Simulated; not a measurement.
# The substitutional impurity Nb_Ga in GaN (F-43m) at charge 0, part 2 of 2

One charge state (0) of a substitutional impurity in GaN (F-43m), run in a cell of 54 host atoms with 1 Ga taken out and 1 Nb put in.

Plane-wave PAW DFT, r2SCAN; relaxation and single points of a defect supercell.

So far: The starting structure; Relaxing the atoms, r2SCAN.

## Step 3: Single point on the relaxed structure

Level of this step: plane-wave PAW DFT, r2SCAN; single point of a neutral defect supercell on the structure relaxed with r2SCAN; PAW set soft_1.

This run also reports how far each state near the gap is spread, and the spin density at the nuclei.

The input, q0_M2.point/input.yaml:

```yaml
crystal:
  checkpoint: "../q0_M2.relax.run"
  host: checkpoint
basis:
  ecutwfc: 500
  xc_grid: 2
hamiltonian:
  xc: r2scan
  pseudopotentials: { kind: paw, paw: { folder: soft_1 } }
kpoints:
  mp_grid: { grid: [2, 2, 2], shift: [0.5, 0.5, 0.5] }
magnetization:
  spin_polarized: true
  initial_magnetization: 2
  spin_locking: { lock_magnetization: hard }
scf:
  occupations: { method: fixed }
  max_iter: 80
output:
  forces: true
  eigenvalues: true
  charged_corrections:
    epsilon: 6.0
    static_epsilon: 10.56
    defect_position: [0.333333, 0.666667, 0.666667]
  eigenstates: { localisation: true }
  populations: true
  efg: {}
  band_densities: [{ bands: [v1, v1] }, { bands: [c1, c1] }]
  write_density: true
  write_potential: true
  volumetric_format: npy
checkpoint:
  read: "../q0_M2.relax.run"
  write: "../q0_M2.point.run"
  compress: false
  write_wavefunctions: false
  write_every: 100000
```

Run with:

```console
> dft run input.yaml --threads 4 --pin off --max-ram 15073MiB --backend cpu --events-out ev --progress --plain --runs-dir out
```

Numbers of over 12 decimals in the logs are rounded to 6 here.

The log of the run:

```text
[...]
crystal.checkpoint: the structure is that of <dir>, a `relax` run, at its step 6: its result, under r2scan at a charge of 0 e; 54 atoms read, 1 with a starting moment; crystal.structure_sha256 for this input is
Nb: output.efg is read without spin–orbit coupling, which moves field gradients at and beside such atoms by some per cent and up to a factor of two; PAW files take it under magnetization.noncollinear and magnetization.spin_orbit
[...]
Crystal: 54 atoms, lattice volume = 614.353 Å³
Basis set: ecut = 500 eV, 15593 PW (Γ), exchange–correlation on 144×144×144 points (8 copies of the dense FFT grid, shifted against one another)
Bands: 298, of which v1, the nominal top of the filled ones, is band 243 counted from 1 (242 counted from 0)
Symmetry: 1 space group operations
[...]
k-points: 4 of 8 (time reversal used)
[...]
Stability of the state it starts from, as read at its close in the collinear treatment: not read, because the mixer in use, unlike msr1, does not test its closes by its own steps (another_mixer); its run was given moments
Starting moments: Σ|m| = 2 μB on 1 of 54 sites; this step starts from the density that it was given
[...]
SCF iter   1: F=—  HF=-113533.360469 eV  |F-HF|=—  |Δ(HF+E_count)|=         —  Δρ=1.14e-6 (↑1.10e-6 ↓1.14e-6)  dr2=2.60e-8  dr2_τ=1.72e-10  dr2_m=6.40e-11  M=2.000 μB ∫|m|=2.149 μB  β_m=1.20  ethr=1.69e-11  ⟨swp⟩=3.0  Hψ=5877  notcnv=0
[...]
SCF iter   2: F=-113533.360469 eV  HF=-113533.360469 eV  |F-HF|=2.20e-8  |Δ(HF+E_count)|=   1.98e-8  Δρ=8.47e-7 (↑8.34e-7 ↓8.47e-7)  dr2=1.49e-8  dr2_τ=9.45e-11  dr2_m=6.03e-12  M=2.000 μB ∫|m|=2.149 μB  ethr=5.35e-12  ⟨swp⟩=5.9  Hψ=10502  notcnv=0
SCF 1 converged in 2 iterations: F = -113533.360469 eV  dr2 = 1.49e-8
[...]
this state was not tested for a lower state beside it, because the mixer in use, unlike msr1, does not test its closes by its own steps (another_mixer; see scf.mixing.algorithm and scf.lower_state_search)
SCF converged after 2 iterations
Magnetization: 2.0000 μB (244.0000 up, 242.0000 down)
Absolute magnetization: 2.1434 μB (∫|ρ↑−ρ↓|, with the PAW one-centre terms)
[...]
Per-site moments (μB) at R_I (Å): [(3.7864010347031685e-5, 0.803809), (1.7711710289503213e-5, 0.803668), (4.2471106235429505e-5, 0.803774), [... 51 left out ...]
Free energy (F): -113533.360469 eV
[...]
Internal energy: -113533.360469 eV  (E = F + TS)
E sigma→0 (E₀):  -113533.360469 eV
Fermi energy:    12.571548 (↑ 12.604595, ↓ 9.530789) eV
[...]
--- Forces (eV/Å), atoms counted from 1 ---
  atom   1  Ga    -0.00056634     0.00014752    -0.00023944
  atom   2  N      0.00012613    -0.00000649     0.00004957
  [... 2 atoms left out ...]
  atom   5  Ga    -0.00026260     0.00018472    -0.00173296
  [... 7 atoms left out ...]
  atom  13  Ga    -0.00054060     0.00003016     0.00007036
  [... 3 atoms left out ...]
  atom  17  Ga    -0.00033219     0.00032516     0.00007366
  atom  18  N     -0.00248307     0.00263466     0.00530850
  [... 6 atoms left out ...]
  atom  25  Ga     0.00010828    -0.00129438     0.00014350
  [... 3 atoms left out ...]
  atom  29  Ga     0.00095204    -0.00015916    -0.00001730
  atom  30  N      0.00267060    -0.00287000     0.00478329
  [... 3 atoms left out ...]
  atom  34  N      0.00187102     0.00146478    -0.00458154
  atom  35  Nb     0.00049774    -0.00028125    -0.00131754
  atom  36  N     -0.00162371    -0.00260244    -0.00488218
  [... 18 atoms left out ...]
  max |Σ_I F_I| component: 5.93e-3 eV/Å
--- PAW observables at the nuclei: V_zz in 10²¹ V/m², potentials from the cell's mean, atoms counted from 1 ---
  [... 8 lines on atoms farther from the defect left out ...]
  atom   5  Ga V_zz =    -1.332244   η = 0.6303   by run symmetry: allowed
            electrostatic potential = -4135.524628 V   contact ρ = 191345.686433 e/Å³   contact ρ_s (e/Å³): all electrons +0.871390, valence +0.855162
  [... 14 lines on atoms farther from the defect left out ...]
  atom  13  Ga V_zz =    -1.331139   η = 0.6373   by run symmetry: allowed
[...]
atom  17  Ga V_zz =    -1.323096   η = 0.6063   by run symmetry: allowed
[...]
atom  18  N  V_zz =    -3.071447   η = 0.0146   by run symmetry: allowed
[...]
atom  25  Ga V_zz =    -1.334084   η = 0.6341   by run symmetry: allowed
[...]
atom  29  Ga V_zz =    -1.326016   η = 0.6023   by run symmetry: allowed
[...]
atom  30  N  V_zz =    -3.073908   η = 0.0148   by run symmetry: allowed
[...]
atom  34  N  V_zz =    -3.075232   η = 0.0148   by run symmetry: allowed
[...]
atom  35  Nb V_zz =    -0.054036   η = 0.3172   by run symmetry: allowed
[...]
atom  36  N  V_zz =    -3.036123   η = 0.0004   by run symmetry: allowed
[...]
--- Band table (eV; the first three rows and the last of 8) ---
[...]
[... further k-points left out ...]
--- Löwdin populations: 54 sites ---
  site symbol       q [e]    m [muB]
     0     Ga     12.1646     0.0002
     1      N      5.8055     0.0001
  [... 2 atoms left out ...]
     4     Ga     12.1839     0.0149
  [... 7 atoms left out ...]
    12     Ga     12.1840     0.0149
  [... 3 atoms left out ...]
    16     Ga     12.1839     0.0156
    17      N      5.7629    -0.0042
  [... 6 atoms left out ...]
    24     Ga     12.1840     0.0149
  [... 3 atoms left out ...]
    28     Ga     12.1839     0.0156
    29      N      5.7629    -0.0043
  [... 3 atoms left out ...]
    33      N      5.7628    -0.0043
    34     Nb     12.0816     1.7594
    35      N      5.7628    -0.0052
  [... 18 atoms left out ...]
  spilling = 0.001706 (of n_electrons = 486.000000)
--- Band densities, each state counted as filled ---
  window                                       electrons  max residual (eV)  cut levels
  bands: [v1, v1]                    1.000000 + 1.000000             3.1e-5           1
  bands: [c1, c1]                    1.000000 + 1.000000             3.3e-5           1
```

Wall time 2 min (4 threads of Arm Neoverse V2, shared host); peak memory 4.8 GiB.

From eigenstates.tsv, first k-point; energies on the run's zero. The participation number counts the atoms that a state is spread over, of 54; bands count from 0.

```
spin  band  energy (eV)  occupation  participation  largest share on  share
down   236        8.886        1.00           31.9                N6   0.05
down   237        8.896        1.00           34.7               N36   0.07
down   238        9.110        1.00           35.3               N54   0.05
down   239        9.110        1.00           35.3               N32   0.05
down   240        9.531        1.00           32.4               N38   0.04
down   241        9.531        1.00           32.4               N38   0.04
down   242       12.539        0.00           52.8                N4   0.02
down   243       13.924        0.00           21.1              Nb35   0.17
down   244       14.064        0.00           18.8              Nb35   0.19
down   245       14.064        0.00           18.8              Nb35   0.19
down   246       14.357        0.00           51.2               N10   0.03
  up   238        9.091        1.00           35.5               N54   0.05
  up   239        9.091        1.00           35.5               N32   0.05
  up   240        9.521        1.00           32.0               N38   0.04
  up   241        9.521        1.00           32.0               N38   0.04
  up   242       12.425        1.00            2.5              Nb35   0.62
  up   243       12.426        1.00            2.5              Nb35   0.62
  up   244       12.510        0.00           53.0                N4   0.02
  up   245       13.755        0.00           12.9              Nb35   0.24
  up   246       13.963        0.00           12.6              Nb35   0.25
  up   247       13.964        0.00           12.6              Nb35   0.25
  up   248       14.328        0.00           51.9               N10   0.03
```

Under r2SCAN at the first k-point of a 2×2×2 shifted mesh, the highest filled state is spin up, spread over 3 of 54 atoms, and the lowest empty one, 0.08 eV above it, is spin up, spread over 53 of 54 atoms.

Valence electrons by atom (Löwdin), nearest atoms first, with the excess over far atoms of the same element, which can also hold differences between inequivalent host sites (the log counts sites from 0):

| atom | distance from the centre (Å) | electrons | excess |
| --- | --- | --- | --- |
| Nb35 | 0.01 | 12.082 | - |
| N18 | 2.06 | 5.763 | -0.044 |
| N30 | 2.07 | 5.763 | -0.044 |
| N36 | 2.07 | 5.763 | -0.044 |
| N34 | 2.07 | 5.763 | -0.044 |
| Ga13 | 3.20 | 12.184 | 0.021 |
| Ga17 | 3.20 | 12.184 | 0.021 |
| Ga5 | 3.20 | 12.184 | 0.021 |

The largest moments in the atoms' spheres: Nb35 0.87, N50 0.01, N20 0.01, N42 0.01, N54 0.01, N24 0.01 μB.

Isotropic hyperfine couplings from the contact spin densities (Fermi contact term with core polarisation, no dipolar part), the largest:

```csv
atom,isotope,distance from the centre (Å),contact spin density (e/Å³),A (MHz)
Nb35,93Nb,0.01,-3.23,-262.6
Ga17,69Ga,3.20,0.906,72.2
Ga29,69Ga,3.21,0.905,72.1
Ga33,69Ga,3.21,0.903,72.0
Ga53,69Ga,3.21,0.901,71.9
Ga23,69Ga,3.21,0.901,71.8
Ga31,69Ga,3.21,0.899,71.7
Ga21,69Ga,3.21,0.874,69.7
Ga25,69Ga,3.21,0.874,69.7
Ga51,69Ga,3.22,0.874,69.7
```

Spin density in the ac plane at fractional y = 0.667, through the centre, with atoms of Ga and Nb within 0.45 Å of it.

Values in e/Å³, 13 rows by 16 columns, each cell a mean:
```
0.00 0.00 0.00 0.00 0.00 0.00 0.00 0.00 0.00 0.00 0.00 0.00 0.00 0.00 0.00 0.00
0.01 0.00 0.00 0.01 0.01 0.00 0.00 0.01 0.00 0.00 0.00 0.00 0.00 0.00 0.00 0.00
0.01 0.00 0.00 0.04 0.07 0.04 0.00 0.00 0.01 0.01 0.00 0.00 0.00 0.00 0.00 0.01
0.00 0.00 0.00 0.07 0.19 0.21 0.10 0.01 0.00 0.01 0.00 0.00 0.00 0.00 0.00 0.00
0.00 0.00 0.00 0.03 0.15 0.26 0.20 0.06 0.01 0.00 0.00 0.00 0.00 0.00 0.00 0.00
0.00 0.00 0.00 0.01 0.03 0.10 0.13 0.06 0.01 0.00 0.00 0.00 0.00 0.00 0.00 0.00
0.00 0.00 0.00 0.00 0.00 0.00 0.01 0.01 0.00 0.00 0.00 0.00 0.00 0.00 0.00 0.00
0.00 0.00 0.00 0.00 0.00 0.00 0.00 0.00 0.00 0.00 0.00 0.00 0.00 0.00 0.00 0.00
0.00 0.00 0.00 0.00 0.00 0.00 0.00 0.01 0.01 0.01 0.00 0.00 0.00 0.00 0.00 0.00
0.00 0.00 0.00 0.00 0.00 0.00 0.00 0.00 0.00 0.00 0.00 0.00 0.00 0.00 0.00 0.00
0.00 0.00 0.00 0.00 0.00 0.00 0.00 0.00 0.00 0.00 0.00 0.00 0.00 0.00 0.00 0.00
0.00 0.00 0.00 0.00 0.00 0.00 0.00 0.00 0.00 0.00 0.00 0.00 0.00 0.00 0.00 0.00
0.00 0.00 0.00 0.00 0.00 0.00 0.00 0.00 0.00 0.00 0.00 0.00 0.00 0.00 0.00 0.00
```
Columns run along a (9.5 Å), rows up along c (9.5 Å). Atoms in or near the plane, at fractional coordinates: Ga at (0.00, 0.00), Ga at (0.00, 0.33), Ga at (0.00, 0.67), Ga at (0.33, 0.00), Ga at (0.33, 0.33), Nb at (0.33, 0.67), Ga at (0.67, 0.00), Ga at (0.67, 0.33), Ga at (0.67, 0.67).

Valence density in the ac plane at fractional y = 0.667, through the centre, with atoms of Ga and Nb within 0.45 Å of it. It is the smooth field of the valence electrons, not physical close to the nuclei.

Ten steps, logarithmic in the rise over the least value, from '0' (0 e/Å³) to '9' (37 e/Å³), each cell a mean:
```
873100025873100026973100026
332100001332100001342100001
111100000111100000111100000
122100000112110000112110000
122211010112221000122221000
112221233212221122112221122
521111345532111246521221246
962111245553111148972111159
973100135554200025873100026
342100013444200001342100001
111100000122100000111100000
112110000111100000112110000
122221000112211000122221000
112221111112221111112221122
521221246521221246521221246
962111148962111148962111149
973100026973100026973100026
342100001442100001442100001
111100000111100000111100000
112110000112110000112110000
122221000122221000122221000
112221122112221122112221122
521221246521221246521221247
962111148962111149962111159
```
Columns run along a (9.5 Å), rows up along c (9.5 Å). Atoms in or near the plane, at fractional coordinates: Ga at (0.00, 0.00), Ga at (0.00, 0.33), Ga at (0.00, 0.67), Ga at (0.33, 0.00), Ga at (0.33, 0.33), Nb at (0.33, 0.67), Ga at (0.67, 0.00), Ga at (0.67, 0.33), Ga at (0.67, 0.67).

Electrostatic potential energy in the ac plane at fractional y = 0.667, through the centre, with atoms of Ga and Nb within 0.45 Å of it. With pseudopotentials it is smooth inside the atoms' cores, unlike the true potential.

Ten even steps from '_' (-15 eV) to '@' (51 eV), each cell a mean:
```
@@%%--::--==--::**@@%%--::--==--::**@@%%--::--==--::**
--==::::--==----::--==::::--==----::====--::--==----::
--::::----====------::::----======--::::::----======--
--------------------------==========--------==========
----::------::::::------::--------------::::----------
::--::::----..____..::--::----::::::::--::..::--::::::
++::--------__________::------::==##**----------::++##
@@**::------..__________::----::==@@@@##--------::++@@
@@%%--::----::__________..------::**@@%%==::------::**
====::::------::________..--------::--==--::--==----::
::::::----====----::....::----====----::::----====----
--------======------------------======------==========
----::::--------------------------------::::----------
::--::..::--::::::::----::----::::::::--::..::--::::::
++----------::==##++::--------::==##++::--------::==##
@@**::--==--::++@@@@**::------::==@@@@**::------::++@@
@@%%--::--==--::**@@%%--::--==--::**@@%%==::--==--::**
====--::--==----::==++--::--====--::==++--::--==----::
::::::----====----::::::----======--::::::----======--
--------====----==--------==========----------==----==
----::::--------------::::--------------::::----------
::--::..::--::::::::--::..::--::::::::--::..::--::::::
**----------::++%%**----------::==##++----------::++%%
@@**::--==--::==@@@@##----==--::++@@@@**::--==--::++@@
```
Columns run along a (9.5 Å; values clipped at the 3rd and 97th percentile), rows up along c (9.5 Å). Atoms in or near the plane, at fractional coordinates: Ga at (0.00, 0.00), Ga at (0.00, 0.33), Ga at (0.00, 0.67), Ga at (0.33, 0.00), Ga at (0.33, 0.33), Nb at (0.33, 0.67), Ga at (0.67, 0.00), Ga at (0.67, 0.33), Ga at (0.67, 0.67).

From the caveats of place-levels on the r2SCAN run of this state at a 2×2×2 shifted mesh, each cut to its opening words:

- charge 0 (2 μB): a band-filling correction moves a carrier to the host's band edge, which changes its energy by -0.455 eV
- charge 0 (2 μB): its alignment with the host at atomic sites is doubtful: the mean over the far sites moves by +0.0601 eV from their farther parts to their nearer, more than [...]
- charge 0 (2 μB): filled levels lie above empty ones at the fixed electron count
- charge 0 (2 μB): flagged: stability check not made

## Step 4: Summary of results

| Item | Value |
| --- | --- |
| charge | 0 |
| total moment | 2.00 μB, locked in the input |
| energy gained in the first finished relaxation of this state as set up | 1.66 eV, from the randomly displaced start |
| largest displacement from the ideal sites | 0.12 Å |
| neighbours of Nb35 | N 2.07, N 2.07, N 2.07, N 2.07, Ga 3.21, Ga 3.21, Ga 3.21, Ga 3.21, Ga 3.21, Ga 3.21, Ga 3.21, Ga 3.21, Ga 3.21, Ga 3.21 Å |
| move of Nb35 off its site | 0.00 Å |
| highest filled state at the first k-point | spin up, spread over 3 of 54 atoms |
| lowest empty state at the first k-point | 0.08 eV above it, spin up, spread over 53 of 54 atoms |

At charge 0 the cell relaxes by 1.66 eV from its start (a figure that depends in part on that start) in its first finished relaxation; after the last one (r2SCAN) atoms stand up to 0.12 Å from the ideal sites; at the first k-point the highest filled state is spread over 3 of 54 atoms and the lowest empty one lies 0.08 eV above it. place-levels (r2SCAN) holds charge 0 at 2 μB (lowest) and 0 μB (0.57 eV over the lowest), and puts (+1/0) at 2.17 eV (with band filling) and (0/−1) at 2.17 eV (with band filling) above the valence top, with a gap of 2.17 eV. The energy fell by 1.663 eV from the randomly displaced start; against the sites as typed, N30 ends farthest off, by 0.12 Å, once the mean shift is taken out. Under r2SCAN at a 2×2×2 shifted mesh, the place-levels run that reads this state adds a band-filling term of -0.45 eV, which it does where it finds carriers beyond a band edge of the host. What this leaves open: r2SCAN makes the gap too small and tends to spread out bound carriers.

[Logs are printed without paths, hosts, clocks, repeated set-up lines and the standing remarks that a program may print on its own settings, such as how far it seeks lower states.]

[Hosts, paths, dates, database ids (printed as entryN), source tags and the programs' standing remarks are cut or masked in the printed files.]

[A defect's name tells the site on which it was built; relaxed atoms can leave that site.]

[For some hosts the program warned that the k-mesh of the response run may be too coarse for force constants and the static dielectric constant; such warnings are not shown here.]
